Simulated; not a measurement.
# NaI: what the settings do to the optical spectrum, part 2 of 2

How far do the settings move the optical read-outs of NaI?

DFT, PBE, plane-wave PAW, default files, scalar-relativistic, independent-particle optical response without local fields.

So far, electronic dielectric constant ε∞, mean over x, y and z (by symmetry where fewer were run): step 2 (spectrum) 3.77.

In doubt: masses and optical values from hybrid runs of this build are listed as unsure, which bears on optical spectra.

**6. Functional r2SCAN**

r2SCAN is a meta-GGA; through the kinetic-energy density it tends to open gaps somewhat over a GGA.

This step: DFT, r2SCAN, plane-wave PAW, default files, scalar-relativistic, independent-particle optical response without local fields.

input.yaml reads:

```yaml
crystal:
  lattice:
    - [0.0, 3.2364, 3.2364]
    - [3.2364, 0.0, 3.2364]
    - [3.2364, 3.2364, 0.0]
  atoms:
    - { symbol: I, position: [0.5, 0.5, 0.5] }
    - { symbol: Na, position: [0.0, 0.0, 0.0] }
kpoints:
  mp_grid: { grid: [6, 6, 6] }
scf:
  occupations: { method: fixed }
hamiltonian:
  xc: r2scan
  pseudopotentials: { kind: paw }
output:
  optics:
    e_range: [0, 20]
    de: 0.05
    sigma: 0.1
    nscf_kmesh: { grid: [8, 8, 8] }
    bands: { spectra_wanted_up_to: 20 }
```

Started as:

```sh
$ dft run input.yaml --threads 4 --pin off --max-ram 8192MiB --backend cpu --events-out ev --progress --plain --runs-dir out
```

Numbers of over 12 decimals in the logs are rounded to 6 here.

What it wrote:

```text
[...]
Crystal: 2 atoms, lattice volume = 67.798 Å³
Basis set: ecut = 500 eV, 1759 PW (Γ), exchange–correlation on 144×144×144 points (64 copies of the dense FFT grid, shifted against one another)
Bands: 17, of which v1, the nominal top of the filled ones, is band 13 counted from 1 (12 counted from 0)
[...]
k-points: 16 of 216
[...]
SCF 1 converged in 8 iterations: F = -9019.604829 eV  dr2 = 4.27e-13
[...]
SCF converged after 8 iterations
Free energy (F): -9019.604829 eV
[...]
Fermi energy:    2.704244 eV
[...]
(head of the table of spectra)
# eps_inf(xx yy zz) = 3.419878 3.419878 3.419878
# eps_inf_bands = all
# eps_inf_summed_bands(xx yy zz) = 3.386792 3.386792 3.386792
# eps_inf_completed(xx yy zz) = 3.419878 3.419878 3.419878
# k_sum = mesh_cells
# eps2_relative_error = 0.0010
# eps_inf_relative_error = 0.0038
# f_sum_n_eff(xx yy zz) = 16.520447 16.520447 16.520447 of n_electrons = 26.000000
# f_sum_n_eff_momentum_only(xx yy zz) = 7.824768 7.824768 7.824768
# n_bands = 43
# n_bands_set_by = photon_energy
# valid_up_to_ev = 30.741377
# evaluated_top_ev = 86.750000
# all_electron_strengths = true
# band_completion = completed
# lanczos_steps = 6
# wanted_up_to_ev = 20.000000
# change_inside_cells = 0.0002 (estimated)
```

Elapsed: 11 s, on 4 threads of Arm Neoverse V2, shared host; peak memory 0.85 GiB.

Read-outs, printed or worked out from the files:

- electronic dielectric constant ε∞, mean over x, y and z (by symmetry where fewer were run): 3.420
- absorption onset, first axis (α over 10⁴ cm⁻¹, or the direct gap if that lies higher): 4.431 eV
- main peak of Im epsilon, first axis: 6.726 eV
- centre of weight of the strongest loss peak in the window: 15.75 eV
- least direct gap on the mesh: 4.429 eV
- spectra valid up to: 30.74 eV
- program's estimate of the k-sum error in Im epsilon: 0.1 %
- electrons in the f-sum: 16.52

The Im ε has structure finer than the step of the table below, so its rows give means over 0.5 eV, whole bins alone (the curve runs from 0 to 20 eV). Peaks (eV: height): base run 6.05: 8.56, 7.40: 7.47; functional r2SCAN 6.75: 8.78, 8.10: 7.31.

The runs together. Im ε against photon energy; means over each step:

```csv
photon energy (eV),base run,functional r2SCAN
3.0,0,0
3.5,0.0585,0
4.0,0.596,3.8e-5
4.5,0.968,0.214
5.0,1.54,0.655
5.5,5.53,1.03
6.0,8.08,3.41
6.5,6.06,7.27
7.0,5.73,7.16
7.5,6.72,4.91
8.0,5.47,6.45
8.5,4.66,5.66
9.0,3.20,4.89
9.5,2.22,3.40
10.0,1.74,2.60
10.5,1.16,1.94
11.0,0.839,1.42
11.5,0.770,0.951
12.0,0.671,0.774
12.5,0.634,0.753
13.0,0.569,0.672
13.5,0.594,0.624
14.0,0.537,0.580
14.5,0.569,0.563
15.0,0.658,0.516
15.5,0.533,0.651
16.0,0.413,0.548
16.5,0.355,0.450
17.0,0.330,0.368
17.5,0.295,0.337
18.0,0.228,0.315
18.5,0.175,0.289
19.0,0.148,0.228
19.5,0.143,0.165
```

ε∞ goes from 3.77 to 3.42, the least direct gap goes from 3.64 to 4.43 eV, the onset goes from 3.65 to 4.43 eV and the main peak goes from 6.03 to 6.73 eV, at 1.8 times the base run's time.

**7. Static response with local fields, r2SCAN**

Perturbation theory gives the static response with local fields and the functional's kernel, and it needs no empty bands.

This step: DFT, r2SCAN, plane-wave PAW, default files, scalar-relativistic, static field response by perturbation theory with local fields.

input.yaml, the sections that differ from step 6:

```yaml
dielectric: {}
# crystal, kpoints, scf, hamiltonian: as in step 6
# output: removed
```

What it wrote:

```text
[...]
Crystal: 2 atoms, lattice volume = 67.798 Å³
Basis set: ecut = 500 eV, 1759 PW (Γ), exchange–correlation on 144×144×144 points (64 copies of the dense FFT grid, shifted against one another)
Bands: 17, of which v1, the nominal top of the filled ones, is band 13 counted from 1 (12 counted from 0)
[...]
k-points: 30 of 216 (irreducible under 8 space group operations, time reversal used)
[...]
SCF 1 converged in 8 iterations: F = -9019.604829 eV  dr2 = 6.09e-13
[...]
DFPT response loops at Γ: preconditioner auto → none (the input reference at scf.mixing.eps_inf says where Resta's filter doesn't serve); β = 0.50; Broyden in place of MSR1
[...]
Bands: 14, of which v1, the nominal top of the filled ones, is band 13 counted from 1 (12 counted from 0)
k-points: 28 of 216 (irreducible under 12 space group operations)
[...]
SCF 1 converged in 3 iterations: F = -9019.601729 eV  dr2 = 1.06e-8
[...]
SCF converged after 8 iterations
Free energy (F): -9019.604829 eV
[...]
Fermi energy:    2.704243 eV
[...]
ε∞ (high-frequency dielectric tensor):
[...]
solved inside a basis spanned on kpoints, on 6×6×6 k-points, its susceptibility summed on 10×10×10: ε∞ is read to err by 7.2e-3, Z* by 1.7e-2 e (field_mesh: kpoints solves on kpoints); Z* is corrected for what the basis lacks
```

Wall time 23 s (4 threads); peak memory 0.98 GiB; 87 s of CPU time.

Numbers from this step:

* electronic dielectric constant ε∞, mean over x, y and z (by symmetry where fewer were run): 3.151

ε∞ with local fields:

```
3.15 0.00 0.00
0.00 3.15 0.00
0.00 0.00 3.15
```

Diagonal elements. Born, by row:

```csv
atom,Z*xx (e),Z*yy (e),Z*zz (e)
I1,-1.172,-1.172,-1.172
Na2,1.172,1.172,1.172
```

The ε∞ with local fields is isotropic, 3.15.

**8. The ladder**

Missteps, static runs and runs along another axis are left out of this table.

Times are for 4 threads of Arm Neoverse V2, shared host. The runs compared:

| no. | run | electronic dielectric constant ε∞, mean over x, y and z (by symmetry where fewer were run) | least direct gap on the mesh (eV) | time | memory (GiB) |
| --- | --- | --- | --- | --- | --- |
| 1 | spectrum | 3.774 | 3.644 | 6.1 s | 0.68 |
| 2 | base functional on a coarse mesh, 6×6×6 (k not converged) | 3.695 | 3.644 | 1.3 s | 0.29 |
| 3 | hybrid HSE06 (k not converged) | 3.200 | 4.674 | 4.2 min | 1.3 |
| 4 | functional LDA | 3.944 | 3.333 | 6.2 s | 0.67 |
| 5 | functional r2SCAN | 3.420 | 4.429 | 11 s | 0.85 |

**9. Outcome**

| Quantity | Value |
| --- | --- |
| electronic dielectric constant ε∞, mean over x, y and z (by symmetry where fewer were run) (independent particles) | 3.77 |
| absorption onset, first axis (α over 10⁴ cm⁻¹, or the direct gap if that lies higher) | 3.65 eV |
| main peak of Im epsilon, first axis | 6.03 eV |
| centre of weight of the strongest loss peak in the window, first axis | 15.0 eV |
| photocurrent from vertical transitions in a film 500 nm thick on a perfect mirror (two passes), AM1.5G, no front reflection, all carriers collected | 0.211 mA/cm² |
| electronic dielectric constant ε∞, mean over x, y and z (by symmetry where fewer were run) (static response with local fields, r2SCAN) | 3.15 |

**Reading.** ε∞ moves most in “hybrid HSE06, against base functional on a coarse mesh, 6×6×6” (-13 %), “functional r2SCAN” (-9 %) and “functional LDA” (+4 %). Absorption passes 10⁴ cm⁻¹ from the direct gap on, 3.64 eV, in the ultraviolet, so the visible is passed. Across the runs of step 8 the electronic dielectric constant ε∞, mean over x, y and z (by symmetry where fewer were run) runs from 3.20 (hybrid HSE06 (k not converged)) to 3.94 (functional LDA), while the wall time spans a factor of 201. In the base spectrum excitons and phonon-assisted transitions are missing, and so are local fields; PBE gaps are as a rule too small, which pulls the onset down and ε∞ up. In the base run ε includes the program's bounded estimate of what the bands above those summed add. Spin-orbit coupling is left out although heavy atoms are present.

[Logs are printed without paths, hosts, clocks, repeated set-up lines and the standing remarks that a program may print on its own settings, such as how far it seeks lower states.]

[Hosts, paths, dates, database ids (printed as entryN), source tags and the programs' standing remarks are cut or masked in the printed files.]
